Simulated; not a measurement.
# Cost against accuracy in the optics of Li2SiPbS4

How far do the settings move the optical read-outs of Li2SiPbS4?

Method: DFT, r2SCAN, plane-wave PAW, default files, scalar-relativistic, independent-particle optical response without local fields.

## 1. Starting point

It takes space group I-42m (No. 121, tetragonal). The conventional cell has a = 6.462 Å, b = 6.462 Å, c = 7.733 Å, α = 90.00°, β = 90.00°, γ = 90.00°. Pb has 8 S at 3.07 to 3.18 Å nearest. S has 1 Si at 2.13 Å and 2 Li at 2.46 Å and 2 Pb at 3.07 to 3.18 Å nearest. Nearest to Si lie 4 S at 2.13 Å. Nearest to Li lie 4 S at 2.46 Å. Farther neighbours and most contacts between anions are not listed.

## 2. Spectrum

The spectrum is a sum over vertical transitions between filled and empty bands at the fixed density, so many empty bands are needed.

Contents of input.yaml:

```yaml
crystal:
  lattice:
    - [-3.2309, 3.2309, 3.86665]
    - [3.2309, -3.2309, 3.86665]
    - [3.2309, 3.2309, -3.86665]
  atoms:
    - { symbol: Pb, position: [0.5, 0.5, 0.0] }
    - { symbol: S, position: [0.03401, 0.65219, 0.0] }
    - { symbol: S, position: [0.96599, 0.96599, 0.61818] }
    - { symbol: S, position: [0.65219, 0.03401, 0.0] }
    - { symbol: S, position: [0.34781, 0.34781, 0.38182] }
    - { symbol: Si, position: [0.0, 0.0, 0.0] }
    - { symbol: Li, position: [0.25, 0.75, 0.5] }
    - { symbol: Li, position: [0.75, 0.25, 0.5] }
kpoints:
  mp_grid: { grid: [5, 5, 5] }
scf:
  occupations: { method: fixed }
hamiltonian:
  xc: r2scan
  pseudopotentials: { kind: paw }
output:
  optics:
    e_range: [0, 14]
    de: 0.05
    sigma: 0.1
    nscf_kmesh: { grid: [6, 6, 6] }
    bands: { spectra_wanted_up_to: 14 }
```

Started as:

```
$ dft run input.yaml --threads 4 --pin off --max-ram 8192MiB --backend cpu --events-out ev --progress --plain --runs-dir out
```

Numbers of over 12 decimals in the logs are rounded to 6 here.

Log:

```text
[...]
Crystal: 8 atoms, lattice volume = 161.451 Å³
Basis set: ecut = 500 eV, 4083 PW (Γ), exchange–correlation on 180×180×180 points (64 copies of the dense FFT grid, shifted against one another)
Bands: 32, of which v1, the nominal top of the filled ones, is band 24 counted from 1 (23 counted from 0)
[...]
Space group: I-42m (ITA 121), of the structure as read, at distance tolerance 5.4e-5 Å
k-points: 18 of 125 (time reversal used)
[...]
preconditioner: auto → Resta (q_TF=auto, 2.229 Å⁻¹)  ε∞=3.2  [insulator: Δε(μ)=2.814 eV  Ē_g=12.979 eV  n_scr=26 (ndim 8)  ℏωp=19.4 eV  f_vac=0.005  ε∞_Penn≈3.2]
[...]
SCF 1 converged in 9 iterations: F = -16602.194172 eV  dr2 = 5.94e-12
[...]
SCF converged after 9 iterations
Free energy (F): -16602.194172 eV
[...]
Fermi energy:    4.809001 eV
[...]
(head of the table of spectra)
# eps_inf(xx yy zz) = 6.686565 6.686565 6.770452
# eps_inf_bands = all
# eps_inf_summed_bands(xx yy zz) = 6.633352 6.633352 6.716039
# eps_inf_completed(xx yy zz) = 6.686565 6.686565 6.770452
# k_sum = mesh_cells
# eps2_relative_error = 0.0006
# eps_inf_relative_error = 0.0038
# f_sum_n_eff(xx yy zz) = 35.864565 35.864565 35.669780 of n_electrons = 48.000000
# f_sum_n_eff_momentum_only(xx yy zz) = 36.344543 36.344543 36.226729
# n_bands = 71
# n_bands_set_by = photon_energy
# valid_up_to_ev = 21.059250
# evaluated_top_ev = 68.650000
# all_electron_strengths = true
# band_completion = completed
# lanczos_steps = 8
# wanted_up_to_ev = 14.000000
# change_inside_cells = 0.0001 (estimated)
```

It took 1.7 min on 4 threads of Intel Xeon at 2.70GHz, shared host; peak memory 2 GiB; 6.1 min of CPU time.

Read-outs, printed or worked out from the files:

| Property | Result |
| --- | --- |
| electronic dielectric constant ε∞, mean over x, y and z (by symmetry where fewer were run) | 6.715 |
| absorption onset, first axis (α over 10⁴ cm⁻¹, or the direct gap if that lies higher) | 2.821 eV |
| main peak of Im epsilon, first axis | 3.810 eV |
| photocurrent from vertical transitions in a film 500 nm thick on a perfect mirror (two passes), AM1.5G, no front reflection, all carriers collected | 2.950 mA/cm² |
| least direct gap on the mesh | 2.821 eV |
| bands summed | 71 |
| spectra valid up to | 21.06 eV |
| program's estimate of the k-sum error in Im epsilon | 0.06 % |
| electrons in the f-sum | 35.86 |

The Im ε has structure finer than the step of the table below, so its rows give means over 0.5 eV, whole bins alone (the curve runs from 0 to 14 eV). Peaks (eV: height): E ∥ x or y 3.80: 9.85, 4.55: 8.45, 7.25: 7.95; E ∥ z 3.95: 10.7, 7.45: 7.93.

Table of Im ε by photon energy; means over each step:

| photon energy (eV) | E ∥ x or y | E ∥ z |
| --- | --- | --- |
| 2.0 | 0 | 0 |
| 2.5 | 0.135 | 0.0429 |
| 3.0 | 3.85 | 3.18 |
| 3.5 | 7.38 | 6.25 |
| 4.0 | 8.09 | 9.52 |
| 4.5 | 7.58 | 8.57 |
| 5.0 | 5.92 | 6.41 |
| 5.5 | 5.59 | 6.33 |
| 6.0 | 4.98 | 7.32 |
| 6.5 | 5.95 | 7.01 |
| 7.0 | 7.31 | 6.98 |
| 7.5 | 7.43 | 7.39 |
| 8.0 | 6.68 | 5.28 |
| 8.5 | 4.78 | 5.07 |
| 9.0 | 4.34 | 4.76 |
| 9.5 | 4.44 | 3.60 |
| 10.0 | 4.37 | 2.87 |
| 10.5 | 3.66 | 3.24 |
| 11.0 | 2.95 | 2.16 |
| 11.5 | 2.33 | 1.57 |
| 12.0 | 1.88 | 1.44 |
| 12.5 | 1.54 | 1.28 |
| 13.0 | 1.12 | 1.29 |
| 13.5 | 1.00 | 1.15 |

## 3. Scissors of 0.4 eV

The gap is opened by hand; the transitions move up and the static response falls.

Changes to input.yaml since step 2:

```diff
@@ -26,2 +26,3 @@
     sigma: 0.1
+    scissors: 0.4
     nscf_kmesh: { grid: [6, 6, 6] }
```

Log:

```text
[...]
Crystal: 8 atoms, lattice volume = 161.451 Å³
Basis set: ecut = 500 eV, 4083 PW (Γ), exchange–correlation on 180×180×180 points (64 copies of the dense FFT grid, shifted against one another)
Bands: 32, of which v1, the nominal top of the filled ones, is band 24 counted from 1 (23 counted from 0)
[...]
k-points: 18 of 125 (time reversal used)
[...]
SCF 1 converged in 9 iterations: F = -16602.194172 eV  dr2 = 5.94e-12
[...]
SCF converged after 9 iterations
Free energy (F): -16602.194172 eV
[...]
Fermi energy:    4.809001 eV
[...]
(head of the table of spectra)
# eps_inf(xx yy zz) = 6.292250 6.292250 6.371842
# eps_inf_bands = all
# eps_inf_summed_bands(xx yy zz) = 6.239413 6.239413 6.317823
# eps_inf_completed(xx yy zz) = 6.292250 6.292250 6.371842
# k_sum = mesh_cells
# eps2_relative_error = 0.0006
# eps_inf_relative_error = 0.0039
# f_sum_n_eff(xx yy zz) = 35.864565 35.864565 35.669780 of n_electrons = 48.000000
# f_sum_n_eff_momentum_only(xx yy zz) = 36.344543 36.344543 36.226729
# n_bands = 71
# n_bands_set_by = photon_energy
# valid_up_to_ev = 21.459250
# evaluated_top_ev = 69.050000
# all_electron_strengths = true
# band_completion = completed
# lanczos_steps = 7
# wanted_up_to_ev = 14.000000
# change_inside_cells = 0.0001 (estimated)
```

Wall time 89 s (4 threads); peak memory 2 GiB.

This step gave:

| Property | Result |
| --- | --- |
| electronic dielectric constant ε∞, mean over x, y and z (by symmetry where fewer were run) | 6.319 |
| absorption onset, first axis (α over 10⁴ cm⁻¹, or the direct gap if that lies higher) | 3.221 eV |
| main peak of Im epsilon, first axis | 4.210 eV |
| photocurrent from vertical transitions in a film 500 nm thick on a perfect mirror (two passes), AM1.5G, no front reflection, all carriers collected | 1.009 mA/cm² |
| least direct gap on the mesh | 3.221 eV |
| spectra valid up to | 21.46 eV |

The Im ε, E ∥ x or y has structure finer than the step of the table below, so its rows give means over 0.5 eV, whole bins alone (the curve runs from 0 to 14 eV). Peaks (eV: height): base run 3.80: 9.85, 4.55: 8.45, 7.25: 7.95; scissors of 0.4 eV 4.20: 9.85, 4.95: 8.45, 7.65: 7.95.

The runs together, line E ∥ x or y. Table of Im ε, E ∥ x or y by photon energy; means over each step:

| photon energy (eV) | base run | scissors of 0.4 eV |
| --- | --- | --- |
| 2.0 | 0 | 0 |
| 2.5 | 0.135 | 0 |
| 3.0 | 3.85 | 0.500 |
| 3.5 | 7.38 | 4.69 |
| 4.0 | 8.09 | 8.13 |
| 4.5 | 7.58 | 7.50 |
| 5.0 | 5.92 | 7.55 |
| 5.5 | 5.59 | 5.67 |
| 6.0 | 4.98 | 5.54 |
| 6.5 | 5.95 | 4.89 |
| 7.0 | 7.31 | 6.46 |
| 7.5 | 7.43 | 7.42 |
| 8.0 | 6.68 | 7.22 |
| 8.5 | 4.78 | 6.44 |
| 9.0 | 4.34 | 4.48 |
| 9.5 | 4.44 | 4.37 |
| 10.0 | 4.37 | 4.51 |
| 10.5 | 3.66 | 4.23 |
| 11.0 | 2.95 | 3.47 |
| 11.5 | 2.33 | 2.92 |
| 12.0 | 1.88 | 2.15 |
| 12.5 | 1.54 | 1.82 |
| 13.0 | 1.12 | 1.46 |
| 13.5 | 1.00 | 1.08 |

ε∞ goes from 6.71 to 6.32, the least direct gap goes from 2.82 to 3.22 eV, the onset goes from 2.82 to 3.22 eV and the main peak goes from 3.81 to 4.21 eV, at about the same cost.

## 4. Scissors of 0.8 eV

A scissors shift moves all empty bands up rigidly, as a cheap stand-in for the quasiparticle correction.

Changes to input.yaml since step 3:

```diff
@@ -26,3 +26,3 @@
     sigma: 0.1
-    scissors: 0.4
+    scissors: 0.8
     nscf_kmesh: { grid: [6, 6, 6] }
```

Log:

```text
[...]
Crystal: 8 atoms, lattice volume = 161.451 Å³
Basis set: ecut = 500 eV, 4083 PW (Γ), exchange–correlation on 180×180×180 points (64 copies of the dense FFT grid, shifted against one another)
Bands: 32, of which v1, the nominal top of the filled ones, is band 24 counted from 1 (23 counted from 0)
[...]
k-points: 18 of 125 (time reversal used)
[...]
SCF 1 converged in 9 iterations: F = -16602.194172 eV  dr2 = 5.94e-12
[...]
SCF converged after 9 iterations
Free energy (F): -16602.194172 eV
[...]
Fermi energy:    4.809001 eV
[...]
(head of the table of spectra)
# eps_inf(xx yy zz) = 5.955629 5.955629 6.030699
# eps_inf_bands = all
# eps_inf_summed_bands(xx yy zz) = 5.903237 5.903237 5.977140
# eps_inf_completed(xx yy zz) = 5.955629 5.955629 6.030699
# k_sum = mesh_cells
# eps2_relative_error = 0.0006
# eps_inf_relative_error = 0.0039
# f_sum_n_eff(xx yy zz) = 35.864565 35.864565 35.669780 of n_electrons = 48.000000
# f_sum_n_eff_momentum_only(xx yy zz) = 36.344543 36.344543 36.226729
# n_bands = 71
# n_bands_set_by = photon_energy
# valid_up_to_ev = 21.859250
# evaluated_top_ev = 69.450000
# all_electron_strengths = true
# band_completion = completed
# lanczos_steps = 7
# wanted_up_to_ev = 14.000000
# change_inside_cells = 0.0001 (estimated)
```

Run time: 97 s. Hardware: 4 threads; peak memory 1.9 GiB.

Read-outs, printed or worked out from the files:

```
electronic dielectric constant ε∞, mean over x, y and z (by symmetry where fewer were run)                                                          : 5.981
absorption onset, first axis (α over 10⁴ cm⁻¹, or the direct gap if that lies higher)                                                               : 3.621 eV
main peak of Im epsilon, first axis                                                                                                                 : 4.610 eV
photocurrent from vertical transitions in a film 500 nm thick on a perfect mirror (two passes), AM1.5G, no front reflection, all carriers collected : 0.2715 mA/cm²
least direct gap on the mesh                                                                                                                        : 3.621 eV
spectra valid up to                                                                                                                                 : 21.86 eV
```

The Im ε, E ∥ x or y has structure finer than the step of the table below, so its rows give means over 0.5 eV, whole bins alone (the curve runs from 0 to 14 eV). Peaks (eV: height): base run 3.80: 9.85, 4.55: 8.45, 7.25: 7.95; scissors of 0.8 eV 4.60: 9.85, 5.35: 8.45, 8.05: 7.95.

The runs together, line E ∥ x or y. The Im ε, E ∥ x or y by photon energy; means over each step:

| photon energy (eV) | base run | scissors of 0.8 eV |
| --- | --- | --- |
| 2.0 | 0 | 0 |
| 2.5 | 0.135 | 0 |
| 3.0 | 3.85 | 0 |
| 3.5 | 7.38 | 1.12 |
| 4.0 | 8.09 | 5.45 |
| 4.5 | 7.58 | 8.60 |
| 5.0 | 5.92 | 7.12 |
| 5.5 | 5.59 | 7.38 |
| 6.0 | 4.98 | 5.47 |
| 6.5 | 5.95 | 5.49 |
| 7.0 | 7.31 | 4.90 |
| 7.5 | 7.43 | 6.80 |
| 8.0 | 6.68 | 7.54 |
| 8.5 | 4.78 | 7.08 |
| 9.0 | 4.34 | 6.11 |
| 9.5 | 4.44 | 4.28 |
| 10.0 | 4.37 | 4.39 |
| 10.5 | 3.66 | 4.57 |
| 11.0 | 2.95 | 4.10 |
| 11.5 | 2.33 | 3.25 |
| 12.0 | 1.88 | 2.86 |
| 12.5 | 1.54 | 2.03 |
| 13.0 | 1.12 | 1.75 |
| 13.5 | 1.00 | 1.36 |

ε∞ goes from 6.71 to 5.98, the least direct gap goes from 2.82 to 3.62 eV, the onset goes from 2.82 to 3.62 eV and the main peak goes from 3.81 to 4.61 eV, at about the same cost.

## 5. Scissors of 1.2 eV

Changes to input.yaml since step 4:

```diff
@@ -26,3 +26,3 @@
     sigma: 0.1
-    scissors: 0.8
+    scissors: 1.2
     nscf_kmesh: { grid: [6, 6, 6] }
```

Log:

```text
[...]
Crystal: 8 atoms, lattice volume = 161.451 Å³
Basis set: ecut = 500 eV, 4083 PW (Γ), exchange–correlation on 180×180×180 points (64 copies of the dense FFT grid, shifted against one another)
Bands: 32, of which v1, the nominal top of the filled ones, is band 24 counted from 1 (23 counted from 0)
[...]
k-points: 18 of 125 (time reversal used)
[...]
SCF 1 converged in 9 iterations: F = -16602.194172 eV  dr2 = 5.94e-12
[...]
SCF converged after 9 iterations
Free energy (F): -16602.194172 eV
[...]
Fermi energy:    4.809001 eV
[...]
(head of the table of spectra)
# eps_inf(xx yy zz) = 5.664006 5.664006 5.734698
# eps_inf_bands = all
# eps_inf_summed_bands(xx yy zz) = 5.604522 5.604522 5.674205
# eps_inf_completed(xx yy zz) = 5.664006 5.664006 5.734698
# k_sum = mesh_cells
# eps2_relative_error = 0.0006
# eps_inf_relative_error = 0.0039
# f_sum_n_eff(xx yy zz) = 34.823630 34.823630 34.672691 of n_electrons = 48.000000
# f_sum_n_eff_momentum_only(xx yy zz) = 35.674551 35.674551 35.566370
# n_bands = 66
# n_bands_set_by = photon_energy
# valid_up_to_ev = 20.742548
# evaluated_top_ev = 68.250000
# all_electron_strengths = true
# band_completion = completed
# lanczos_steps = 8
# wanted_up_to_ev = 14.000000
# change_inside_cells = 0.0001 (estimated)
```

The job ended after 89 s (4 threads; peak memory 2 GiB).

This step gave:

```
electronic dielectric constant ε∞, mean over x, y and z (by symmetry where fewer were run) : 5.688
absorption onset, first axis (α over 10⁴ cm⁻¹, or the direct gap if that lies higher)      : 4.021 eV
main peak of Im epsilon, first axis                                                        : 5.010 eV
least direct gap on the mesh                                                               : 4.021 eV
bands summed                                                                               : 66
spectra valid up to                                                                        : 20.74 eV
electrons in the f-sum                                                                     : 34.82
```

The Im ε, E ∥ x or y has structure finer than the step of the table below, so its rows give means over 0.25 eV, whole bins alone (the curve runs from 0 to 14 eV). Peaks (eV: height): base run 3.800: 9.85, 4.550: 8.45, 7.250: 7.95; scissors of 1.2 eV 5.000: 9.85, 5.750: 8.45, 8.450: 7.95.

The runs together, line E ∥ x or y. Im ε, E ∥ x or y against photon energy; means over each step:

| photon energy (eV) | base run | scissors of 1.2 eV |
| --- | --- | --- |
| 2.25 | 0 | 0 |
| 2.50 | 0.0175 | 0 |
| 2.75 | 1.26 | 0 |
| 3.00 | 4.10 | 0 |
| 3.25 | 5.67 | 0 |
| 3.50 | 7.32 | 0 |
| 3.75 | 9.21 | 0.0657 |
| 4.00 | 8.04 | 1.83 |
| 4.25 | 6.73 | 4.49 |
| 4.50 | 7.97 | 6.05 |
| 4.75 | 7.07 | 7.58 |
| 5.00 | 5.92 | 9.42 |
| 5.25 | 5.30 | 7.51 |
| 5.50 | 5.70 | 6.88 |
| 5.75 | 5.36 | 8.06 |
| 6.00 | 5.07 | 6.80 |
| 6.25 | 4.70 | 5.65 |
| 6.50 | 5.95 | 5.38 |
| 6.75 | 7.15 | 5.74 |
| 7.00 | 7.10 | 5.27 |
| 7.25 | 7.80 | 4.95 |
| 7.50 | 7.51 | 4.82 |
| 7.75 | 6.85 | 6.29 |
| 8.00 | 6.97 | 7.17 |
| 8.25 | 5.77 | 7.24 |
| 8.50 | 4.74 | 7.77 |
| 8.75 | 4.10 | 7.40 |
| 9.00 | 4.46 | 6.82 |
| 9.25 | 4.29 | 6.84 |
| 9.50 | 4.45 | 5.57 |
| 9.75 | 4.61 | 4.52 |
| 10.00 | 4.46 | 4.12 |
| 10.25 | 3.94 | 4.48 |
| 10.50 | 3.73 | 4.28 |
| 10.75 | 3.11 | 4.50 |
| 11.00 | 2.90 | 4.62 |
| 11.25 | 2.92 | 4.34 |
| 11.50 | 2.26 | 3.94 |
| 11.75 | 1.96 | 3.59 |
| 12.00 | 1.91 | 3.02 |
| 12.25 | 1.70 | 2.94 |
| 12.50 | 1.54 | 2.82 |
| 12.75 | 1.33 | 2.16 |
| 13.00 | 1.07 | 1.95 |
| 13.25 | 1.07 | 1.88 |
| 13.50 | 0.993 | 1.66 |
| 13.75 | 0.930 | 1.52 |

ε∞ goes from 6.71 to 5.69, the least direct gap goes from 2.82 to 4.02 eV, the onset goes from 2.82 to 4.02 eV and the main peak goes from 3.81 to 5.01 eV, at about the same cost.

## 6. Scissors of 1.6 eV

Changes to input.yaml since step 5:

```diff
@@ -26,3 +26,3 @@
     sigma: 0.1
-    scissors: 1.2
+    scissors: 1.6
     nscf_kmesh: { grid: [6, 6, 6] }
```

Log:

```text
[...]
Crystal: 8 atoms, lattice volume = 161.451 Å³
Basis set: ecut = 500 eV, 4083 PW (Γ), exchange–correlation on 180×180×180 points (64 copies of the dense FFT grid, shifted against one another)
Bands: 32, of which v1, the nominal top of the filled ones, is band 24 counted from 1 (23 counted from 0)
[...]
k-points: 18 of 125 (time reversal used)
[...]
SCF 1 converged in 9 iterations: F = -16602.194172 eV  dr2 = 5.94e-12
[...]
SCF converged after 9 iterations
Free energy (F): -16602.194172 eV
[...]
Fermi energy:    4.809001 eV
[...]
(head of the table of spectra)
# eps_inf(xx yy zz) = 5.408377 5.408377 5.474845
# eps_inf_bands = all
# eps_inf_summed_bands(xx yy zz) = 5.346289 5.346289 5.411276
# eps_inf_completed(xx yy zz) = 5.408377 5.408377 5.474845
# k_sum = mesh_cells
# eps2_relative_error = 0.0006
# eps_inf_relative_error = 0.0039
# f_sum_n_eff(xx yy zz) = 34.432349 34.432349 34.239316 of n_electrons = 48.000000
# f_sum_n_eff_momentum_only(xx yy zz) = 35.408530 35.408530 35.270869
# n_bands = 64
# n_bands_set_by = photon_energy
# valid_up_to_ev = 20.599944
# evaluated_top_ev = 68.200000
# all_electron_strengths = true
# band_completion = completed
# lanczos_steps = 8
# wanted_up_to_ev = 14.000000
# change_inside_cells = 0.0001 (estimated)
```

It took 96 s on 4 threads; peak memory 1.9 GiB; 5.8 min of CPU time.

Read-outs, printed or worked out from the files:

```
electronic dielectric constant ε∞, mean over x, y and z (by symmetry where fewer were run) : 5.431
absorption onset, first axis (α over 10⁴ cm⁻¹, or the direct gap if that lies higher)      : 4.421 eV
main peak of Im epsilon, first axis                                                        : 5.410 eV
least direct gap on the mesh                                                               : 4.421 eV
bands summed                                                                               : 64
spectra valid up to                                                                        : 20.60 eV
electrons in the f-sum                                                                     : 34.43
```

(Part 1 of 2 ends here.)

[Logs are printed without paths, hosts, clocks, repeated set-up lines and the standing remarks that a program may print on its own settings, such as how far it seeks lower states.]

[Hosts, paths, dates, database ids (printed as entryN), source tags and the programs' standing remarks are cut or masked in the printed files.]
